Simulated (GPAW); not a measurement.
# Ge K-edge XANES of GeS (Pnma), part 3 of 4

How does the Ge K edge of GeS (Pnma) move when the bonds are compressed or stretched?

GPAW 26.7.0; X-ray absorption from dipole matrix elements to empty bands, plane-wave PAW PBE.

So far. Step 4 (Spectrum with FCH, Ge atom 1): The energy difference (zero at 11139 eV) isn't read as a photon energy: for so heavy an absorber the terms left out (the hole's spin, the functional's error) amount to tens of eV or more. Step 6 (Spectrum with FCH, Ge atom 1): Against the first run the r.m.s. difference is 6 %. The highest intensity below 24 eV goes from 1.0 eV (3.20) to 1.2 eV (2.98).

## 7. Reference energy of the supercell

Level of this step: plane-wave PAW DFT, PBE, self-consistent field (GPAW).

The cell changes for the next run, so it gets a reference energy of its own.

The cell differs from the one that the last finished run ended in (a 5.522 → 5.580 Å, b 5.522 → 5.580 Å, c 10.267 → 10.375 Å).

The input, scf.py:

```python
import numpy as np
from ase import Atoms
from ase.parallel import parprint, paropen
from gpaw import GPAW, PW, FermiDirac, Mixer, MixerDif, setup_paths
from gpaw.test import gen
setup_paths.insert(0, '.')
gen('Ge', name='nch1s', xcname='PBE', corehole=(1, 0, 0), write_xml=True)
from gpaw.mpi import world
world.barrier()

atoms = Atoms('Ge8S8',
    cell=[[0, 3.6091692, 4.25557279],
     [0, -3.6091692, 4.25557279],
     [10.37512407, 0, 0]],
    scaled_positions=[[0.81115, 0.06115, 0.8779],
     [0.31115, 0.56115, 0.8779],
     [0.31115, 0.06115, 0.6221],
     [0.81115, 0.56115, 0.6221],
     [0.68885, 0.93885, 0.3779],
     [0.18885, 0.43885, 0.3779],
     [0.18885, 0.93885, 0.1221],
     [0.68885, 0.43885, 0.1221],
     [0.62385, 0.87385, 0.1505],
     [0.12385, 0.37385, 0.1505],
     [0.62385, 0.37385, 0.3495],
     [0.12385, 0.87385, 0.3495],
     [0.37615, 0.62615, 0.6505],
     [0.87615, 0.12615, 0.6505],
     [0.37615, 0.12615, 0.8495],
     [0.87615, 0.62615, 0.8495]],
    pbc=True)
atoms.calc = calc = GPAW(legacy_gpaw=True, mode=PW(430, force_complex_dtype=True), xc='PBE', setups={0: 'nch1s'},
    kpts={'size': (3, 3, 2), 'gamma': True}, occupations=FermiDirac(0.02),
    charge=0, mixer=Mixer(0.1, 5, 50), maxiter=150,
    convergence={'density': 0.0001, 'eigenstates': 1e-6}, txt='scf.txt')
energy = atoms.get_potential_energy() + calc.get_reference_energy()
ef = calc.get_fermi_level()
out = dict(energy=energy, fermi=ef, forces=atoms.get_forces().tolist())
parprint(f'all-electron energy {energy:.4f} eV, Fermi level {ef:.4f} eV')
ev = np.array([[calc.get_eigenvalues(k, s) for k in range(len(calc.get_ibz_k_points()))] for s in range(calc.get_number_of_spins())])
out['homo'], out['lumo'], out['counts'] = ev[ev < ef].max(), ev[ev > ef].min(), sorted(set((ev < ef).sum((0, 2)).tolist()))
out['filled'] = (ev[:, 0] < ef).sum(1).tolist()
import json
with paropen('out.json', 'w') as f:
    json.dump(out, f)
```

On the command line:

```
> OMP_NUM_THREADS=1 mpirun -n 4 gpaw python scf.py
```

Numbers of over 12 decimals in the logs are rounded to 6 here.

Log:

```text
Input parameters:
  convergence: {density: 0.0001,
                eigenstates: 1e-06}
  kpts: {gamma: True,
         size: (3, 3, 2)}
  maxiter: 150
  mixer: {backend: pulay,
          beta: 0.1,
          method: separate,
          nmaxold: 5,
          weight: 50}
  mode: {ecut: 430.0,
         force_complex_dtype: True,
         name: pw}
  occupations: {fixmagmom: False,
                name: fermi-dirac,
[...]
4s(2) :    -0.430924     1.107261
*s    :     0.569076
4p(2) :    -0.143178     1.010051
*p    :     0.856822
*d    :     0.000000
--------------------------------

Diagonalizing with gridspacing h=0.050

state   all-electron     PAW
-------------------------------
4s:      -0.430924    -0.431199
4p:      -0.143178    -0.143361
*d:                    0.031896
*f:                    0.067241
-------------------------------
all-electron energy -543714.7409 eV, Fermi level 6.6818 eV
[key lines of the parts left out:]
Converged after 16 iterations.
Dipole moment: (0.000000, -0.000000, 0.000000) |e|*Ang
Free energy:    -72.678117
Fermi level: 6.68180
```

Wall time 30 s (4 MPI ranks of Arm Neoverse V1, shared host); peak memory 0.25 GiB; 2 min of CPU time.

Reference energy: -543714.741 eV with the cores included.

## 8. Spectrum with FCH, Ge atom 1

Shorter bonds are expected to push antibonding states and scattering resonances up, and longer ones down; the cell is scaled to test that.

Changed against the first core-hole run: volume scale from 1 to 0.97.

The input, xas.py:

```python
import numpy as np
from ase import Atoms
from ase.parallel import parprint, paropen
from gpaw import GPAW, PW, FermiDirac, Mixer, MixerDif, setup_paths
from gpaw.test import gen
setup_paths.insert(0, '.')
gen('Ge', name='fch1s', xcname='PBE', corehole=(1, 0, 1), write_xml=True)
from gpaw.mpi import world
world.barrier()

atoms = Atoms('Ge8S8',
    cell=[[0, 3.6091692, 4.25557279],
     [0, -3.6091692, 4.25557279],
     [10.37512407, 0, 0]],
    scaled_positions=[[0.81115, 0.06115, 0.8779],
     [0.31115, 0.56115, 0.8779],
     [0.31115, 0.06115, 0.6221],
     [0.81115, 0.56115, 0.6221],
     [0.68885, 0.93885, 0.3779],
     [0.18885, 0.43885, 0.3779],
     [0.18885, 0.93885, 0.1221],
     [0.68885, 0.43885, 0.1221],
     [0.62385, 0.87385, 0.1505],
     [0.12385, 0.37385, 0.1505],
     [0.62385, 0.37385, 0.3495],
     [0.12385, 0.87385, 0.3495],
     [0.37615, 0.62615, 0.6505],
     [0.87615, 0.12615, 0.6505],
     [0.37615, 0.12615, 0.8495],
     [0.87615, 0.62615, 0.8495]],
    pbc=True)
atoms.calc = calc = GPAW(legacy_gpaw=True, mode=PW(430, force_complex_dtype=True), xc='PBE', setups={0: 'fch1s'},
    kpts={'size': (3, 3, 2), 'gamma': True}, occupations=FermiDirac(0.02),
    charge=0, mixer=Mixer(0.1, 5, 50), maxiter=150,
    convergence={'density': 0.0001, 'eigenstates': 1e-6}, txt='scf.txt')
energy = atoms.get_potential_energy() + calc.get_reference_energy()
ef = calc.get_fermi_level()
out = dict(energy=energy, fermi=ef, forces=atoms.get_forces().tolist())
parprint(f'all-electron energy {energy:.4f} eV, Fermi level {ef:.4f} eV')
ev = np.array([[calc.get_eigenvalues(k, s) for k in range(len(calc.get_ibz_k_points()))] for s in range(calc.get_number_of_spins())])
out['homo'], out['lumo'], out['counts'] = ev[ev < ef].max(), ev[ev > ef].min(), sorted(set((ev < ef).sum((0, 2)).tolist()))
out['filled'] = (ev[:, 0] < ef).sum(1).tolist()

from ase.units import Ha
from gpaw.xas import dipole_matrix_elements
nb = int(calc.get_number_of_electrons() / 2) + 192
top, nb = nb, nb + 8 + nb // 12
nscf = calc.fixed_density(kpts={'size': (5, 5, 3), 'gamma': True}, nbands=nb,
    convergence={'bands': top, 'eigenstates': 5e-3}, maxiter=60, txt='nscf.txt')
cell = atoms.cell.array
ops = [cell.T @ U.T @ np.linalg.inv(cell.T) for U in nscf.wfs.kd.symmetry.op_scc]
filled = [40]  # bands filled in the ground state, by spin
E = np.arange(-6, 34, 0.1)
fwhm = np.interp(E, [4, 25], [1.96, 3.5])
Y, X, zero, highest = 0, 0, 1e9, 1e9
for spin in range(nscf.get_number_of_spins()):
    wfs = nscf.wfs
    mine = wfs.bd.get_slice()  # this rank's bands
    A = dipole_matrix_elements(wfs.setups[0])
    eps = np.zeros((wfs.kd.nibzkpts, nb))
    d = np.zeros((3, A.shape[1], wfs.kd.nibzkpts, nb), complex)
    for kpt in wfs.kpt_u:
        if kpt.s == spin and 0 in kpt.P_ani:
            eps[kpt.k, mine] = kpt.eps_n * Ha
            d[:, :, kpt.k, mine] = (kpt.weight * wfs.nspins / 2) ** 0.5 * np.inner(A, kpt.P_ani[0])
    world.sum(eps)
    world.sum(d)
    T = np.einsum('amkn,bmkn->abkn', d, d.conj()).real
    T = sum(np.einsum('ai,ijkn,bj->abkn', R, T, R) for R in ops) / len(ops)
    empty = np.ones_like(eps, bool) & (np.arange(nb) >= filled[spin])
    zero, highest = min(zero, eps[empty].min()), min(highest, eps[:, top - 1].min())
    lines = [(eps, T, empty)] if spin == 0 else lines + [(eps, T, empty)]
for eps, T, empty in lines:
    f = np.einsum('aakn->akn', T).reshape(3, -1)
    x = eps.ravel() - zero
    w = np.interp(x, E, fwhm) / 2.35482
    g = np.exp(-0.5 * ((E[:, None] - x) / w) ** 2) / (w * (2 * np.pi) ** 0.5)
    Y = Y + (f * empty.ravel()) @ g.T
    X = X + (f * ~empty.ravel()) @ g.T
out.update(E=E.round(2).tolist(), xas=Y.tolist(), xes=X.tolist(), zero=zero, valid=highest - zero, nk=len(eps), nb=nb)
for i in range(0, len(E), 10):
    parprint(f'{E[i]:7.2f}', *(f'{v:10.3e}' for v in Y[:, i]))
import json
with paropen('out.json', 'w') as f:
    json.dump(out, f)
```

On the command line:

```
> OMP_NUM_THREADS=1 mpirun -n 4 gpaw python xas.py
```

Log:

```text
Input parameters:
  convergence: {density: 0.0001,
                eigenstates: 1e-06}
  kpts: {gamma: True,
         size: (3, 3, 2)}
  maxiter: 150
  mixer: {backend: pulay,
          beta: 0.1,
          method: separate,
          nmaxold: 5,
          weight: 50}
  mode: {ecut: 430.0,
         force_complex_dtype: True,
         name: pw}
  occupations: {fixmagmom: False,
                name: fermi-dirac,
[...]
*p    :     0.508041
*d    :     0.000000
--------------------------------

Diagonalizing with gridspacing h=0.050

state   all-electron     PAW
-------------------------------
4s:      -0.845500    -0.845875
4p:      -0.491959    -0.492291
*d:                   -0.121656
*f:                   -0.021492
-------------------------------
all-electron energy -532582.8124 eV, Fermi level 6.5741 eV
[...]
32.00  8.507e-08  8.202e-08  9.048e-08
  33.00  7.718e-08  7.908e-08  8.383e-08
[key lines of the parts left out:]
Converged after 18 iterations.
Dipole moment: (0.699642, 0.898307, -0.443735) |e|*Ang
Free energy:    -87.764615
Fermi level: 6.57406
```

Elapsed: 7.1 min, on 4 MPI ranks; peak memory 0.7 GiB; 28 min of CPU time.

```
E (eV)  first run  this run
  -2.0       0.04      0.04
  -1.0       0.52      0.50
   0.0       2.10      2.01
   1.0       3.20      3.09
   2.0       2.57      2.55
   3.0       1.55      1.58
   4.0       0.98      1.01
   5.0       0.65      0.69
   6.0       0.46      0.51
   7.0       0.47      0.50
   8.0       0.57      0.57
   9.0       0.62      0.62
  10.0       0.65      0.64
  11.0       0.69      0.68
  12.0       0.75      0.74
  13.0       0.78      0.78
  14.0       0.80      0.79
  15.0       0.80      0.80
  16.0       0.79      0.80
  17.0       0.75      0.76
  18.0       0.72      0.73
  19.0       0.73      0.72
  20.0       0.73      0.73
  21.0       0.74      0.73
  22.0       0.74      0.74
  23.0       0.74      0.74
  24.0       0.72      0.72
  25.0       0.72      0.72
  26.0       0.72      0.72
  27.0       0.72      0.73
  28.0       0.71      0.72
  29.0       0.69      0.70
```

The scaled spectrum changes by 3 % r.m.s. The highest intensity below 24 eV stays at 1.0 eV.

The photon energy of the zero moves by +0.00 eV.

## 9. Reference energy of the supercell

The cell changes for the next run, so it gets a reference energy of its own.

The cell differs from the one that the last finished run ended in (a 5.580 → 5.693 Å, b 5.580 → 5.693 Å, c 10.375 → 10.585 Å).

scf.py, as its differences from that of step 7:

```diff
@@ -11,5 +11,5 @@
 atoms = Atoms('Ge8S8',
-    cell=[[0, 3.6091692, 4.25557279],
-     [0, -3.6091692, 4.25557279],
-     [10.37512407, 0, 0]],
+    cell=[[0, 3.68210136, 4.34156712],
+     [0, -3.68210136, 4.34156712],
+     [10.58477903, 0, 0]],
     scaled_positions=[[0.81115, 0.06115, 0.8779],
```

On the command line:

```
> OMP_NUM_THREADS=1 mpirun -n 4 gpaw python scf.py
```

Log:

```text
Input parameters:
  convergence: {density: 0.0001,
                eigenstates: 1e-06}
  kpts: {gamma: True,
         size: (3, 3, 2)}
  maxiter: 150
  mixer: {backend: pulay,
          beta: 0.1,
          method: separate,
          nmaxold: 5,
          weight: 50}
  mode: {ecut: 430.0,
         force_complex_dtype: True,
         name: pw}
  occupations: {fixmagmom: False,
                name: fermi-dirac,
[...]
4s(2) :    -0.430924     1.107261
*s    :     0.569076
4p(2) :    -0.143178     1.010051
*p    :     0.856822
*d    :     0.000000
--------------------------------

Diagonalizing with gridspacing h=0.050

state   all-electron     PAW
-------------------------------
4s:      -0.430924    -0.431199
4p:      -0.143178    -0.143361
*d:                    0.031896
*f:                    0.067241
-------------------------------
all-electron energy -543715.0743 eV, Fermi level 5.8883 eV
[key lines of the parts left out:]
Converged after 14 iterations.
Dipole moment: (0.000000, -0.000000, 0.000000) |e|*Ang
Free energy:    -73.011517
Fermi level: 5.88827
```

It took 28 s on 4 MPI ranks; peak memory 0.25 GiB; 1.9 min of CPU time.

Reference energy: -543715.074 eV with the cores included.

## 10. Spectrum with FCH, Ge atom 1

Shorter bonds are expected to push antibonding states and scattering resonances up, and longer ones down; the cell is scaled to test that.

Changed against the first core-hole run: volume scale from 1 to 1.03.

xas.py, as its differences from that of step 8:

```diff
@@ -11,5 +11,5 @@
 atoms = Atoms('Ge8S8',
-    cell=[[0, 3.6091692, 4.25557279],
-     [0, -3.6091692, 4.25557279],
-     [10.37512407, 0, 0]],
+    cell=[[0, 3.68210136, 4.34156712],
+     [0, -3.68210136, 4.34156712],
+     [10.58477903, 0, 0]],
     scaled_positions=[[0.81115, 0.06115, 0.8779],
@@ -45,3 +45,3 @@
 from gpaw.xas import dipole_matrix_elements
-nb = int(calc.get_number_of_electrons() / 2) + 192
+nb = int(calc.get_number_of_electrons() / 2) + 204
 top, nb = nb, nb + 8 + nb // 12
```

On the command line:

```
> OMP_NUM_THREADS=1 mpirun -n 4 gpaw python xas.py
```

Log:

```text
Input parameters:
  convergence: {density: 0.0001,
                eigenstates: 1e-06}
  kpts: {gamma: True,
         size: (3, 3, 2)}
  maxiter: 150
  mixer: {backend: pulay,
          beta: 0.1,
          method: separate,
          nmaxold: 5,
          weight: 50}
  mode: {ecut: 430.0,
         force_complex_dtype: True,
         name: pw}
  occupations: {fixmagmom: False,
                name: fermi-dirac,
[...]
*p    :     0.508041
*d    :     0.000000
--------------------------------

Diagonalizing with gridspacing h=0.050

state   all-electron     PAW
-------------------------------
4s:      -0.845500    -0.845875
4p:      -0.491959    -0.492291
*d:                   -0.121656
*f:                   -0.021492
-------------------------------
all-electron energy -532582.3870 eV, Fermi level 5.8066 eV
[...]
32.00  8.315e-08  8.443e-08  8.719e-08
  33.00  8.319e-08  8.685e-08  8.454e-08
[key lines of the parts left out:]
Converged after 18 iterations.
Dipole moment: (0.749719, 0.920193, -0.471289) |e|*Ang
Free energy:    -87.339148
Fermi level: 5.80660
```

The job ended after 8 min (4 MPI ranks; peak memory 0.75 GiB).

```
E (eV)  first run  this run
  -2.0       0.04      0.04
  -1.0       0.52      0.54
   0.0       2.10      2.18
   1.0       3.20      3.31
   2.0       2.57      2.60
   3.0       1.55      1.53
   4.0       0.98      0.95
   5.0       0.65      0.60
   6.0       0.46      0.41
   7.0       0.47      0.45
   8.0       0.57      0.56
   9.0       0.62      0.62
  10.0       0.65      0.66
  11.0       0.69      0.70
  12.0       0.75      0.76
  13.0       0.78      0.79
  14.0       0.80      0.80
  15.0       0.80      0.80
  16.0       0.79      0.77
  17.0       0.75      0.73
  18.0       0.72      0.72
  19.0       0.73      0.73
  20.0       0.73      0.73
  21.0       0.74      0.74
  22.0       0.74      0.74
  23.0       0.74      0.73
  24.0       0.72      0.72
  25.0       0.72      0.72
  26.0       0.72      0.72
  27.0       0.72      0.72
  28.0       0.71      0.70
  29.0       0.69      0.67
  30.0       0.65      0.63
```

The scaled spectrum changes by 3 % r.m.s. The highest intensity below 24 eV stays at 1.0 eV.

The photon energy of the zero moves by -0.01 eV.

## 11. Reference energy of the supercell

The cell changes for the next run, so it gets a reference energy of its own.

The cell differs from the one that the last finished run ended in (a 5.693 → 5.747 Å, b 5.693 → 5.747 Å, c 10.585 → 10.687 Å).

scf.py, as its differences from that of step 9:

```diff
@@ -11,5 +11,5 @@
 atoms = Atoms('Ge8S8',
-    cell=[[0, 3.68210136, 4.34156712],
-     [0, -3.68210136, 4.34156712],
-     [10.58477903, 0, 0]],
+    cell=[[0, 3.71750835, 4.38331552],
+     [0, -3.71750835, 4.38331552],
+     [10.68656199, 0, 0]],
     scaled_positions=[[0.81115, 0.06115, 0.8779],
```

On the command line:

```
> OMP_NUM_THREADS=1 mpirun -n 4 gpaw python scf.py
```

Log:

```text
Input parameters:
  convergence: {density: 0.0001,
                eigenstates: 1e-06}
  kpts: {gamma: True,
         size: (3, 3, 2)}
  maxiter: 150
  mixer: {backend: pulay,
          beta: 0.1,
          method: separate,
          nmaxold: 5,
          weight: 50}
  mode: {ecut: 430.0,
         force_complex_dtype: True,
         name: pw}
  occupations: {fixmagmom: False,
                name: fermi-dirac,
[...]
4s(2) :    -0.430924     1.107261
*s    :     0.569076
4p(2) :    -0.143178     1.010051
*p    :     0.856822
*d    :     0.000000
--------------------------------

Diagonalizing with gridspacing h=0.050

state   all-electron     PAW
-------------------------------
4s:      -0.430924    -0.431199
4p:      -0.143178    -0.143361
*d:                    0.031896
*f:                    0.067241
-------------------------------
all-electron energy -543715.0630 eV, Fermi level 5.5428 eV
[key lines of the parts left out:]
Converged after 14 iterations.
Dipole moment: (0.000000, -0.000000, 0.000000) |e|*Ang
Free energy:    -73.000254
Fermi level: 5.54284
```

It took 28 s on 4 MPI ranks; peak memory 0.25 GiB.

Reference energy: -543715.063 eV with the cores included.

[end of part 3 of 4]

[Banner, clock and machine lines of the logs are left out without a mark of their own.]

[Logs are printed without paths, hosts, clocks, repeated set-up lines and the standing remarks that a program may print on its own settings, such as how far it seeks lower states.]

[Hosts, paths, dates, database ids (printed as entryN), source tags and the programs' standing remarks are cut or masked in the printed files.]

[Lists of maxima count a maximum above −3 eV only where it reaches 4 % of the highest in the window and stands out from its surroundings by 2 % of it (1.5 % where it reaches 55 %); shoulders and weaker maxima are passed over, and of the rest the first, up to two pre-edge ones and the few strongest are named.]
